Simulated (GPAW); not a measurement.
```json
{"subject": "A GW chain in GPAW: GaP (P6_3mc)", "lattice_ang": [[3.8417, -0.0, 0.0], [-1.9209, 3.327, 0.0], [0.0, 0.0, 6.3329]], "atoms": [["Ga", 0.6667, 0.3333, 0.5001], ["Ga", 0.3333, 0.6667, 0.0001], ["P", 0.6667, 0.3333, 0.8739], ["P", 0.3333, 0.6667, 0.3739]], "method": "DFT, LDA, plane waves, PAW (and 1 further level or step)", "program": "GPAW 26.7.0", "settings_of_one_run": "cutoff 450 eV, GPAW PAW setups 1.2.1 data release, 3×3×2 k-mesh, nbands 529", "cost": "4 runs, 40 s in all on 4 MPI ranks of Arm Neoverse V2, shared host (the runs of this entry)", "notes": "The cell and positions are those that the Materials Project relaxed with its own functionals (PBE, PBE+U or r2SCAN), kept fixed. This is not the form that GaP usually takes at ambient conditions. Limits: no spin-orbit coupling. Bands and cutoff are finite, so the gap is not at the basis limit. The miss can reach some tenths of an eV and take either sign; the mesh is an error of its own. The 3×3×2 mesh is coarse for this cell, which bears on the long-range parts of exchange and screening.", "results": {"lda_gap": "1.24 eV, direct", "g0w0_gap_on_the_mesh": "2.36 eV", "gw_settings": "3×3×2 mesh, 241 bands, screening to 120 eV, Godby-Needs plasmon pole", "known_limits": "not at the basis limit; no spin-orbit coupling; coarse k mesh"}}
```

[Paths, hosts, dates, memory and timing lines, banners, echoed tables and standing remarks are left out of the program output.]

[Logs are printed without paths, hosts, clocks, repeated set-up lines and the standing remarks that a program may print on its own settings, such as how far it seeks lower states.]

[Runs of the session that timed out or met a known fault of the program may be left out.]

[Hosts, paths, dates, database ids (printed as entryN), source tags and the programs' standing remarks are cut or masked in the printed files.]
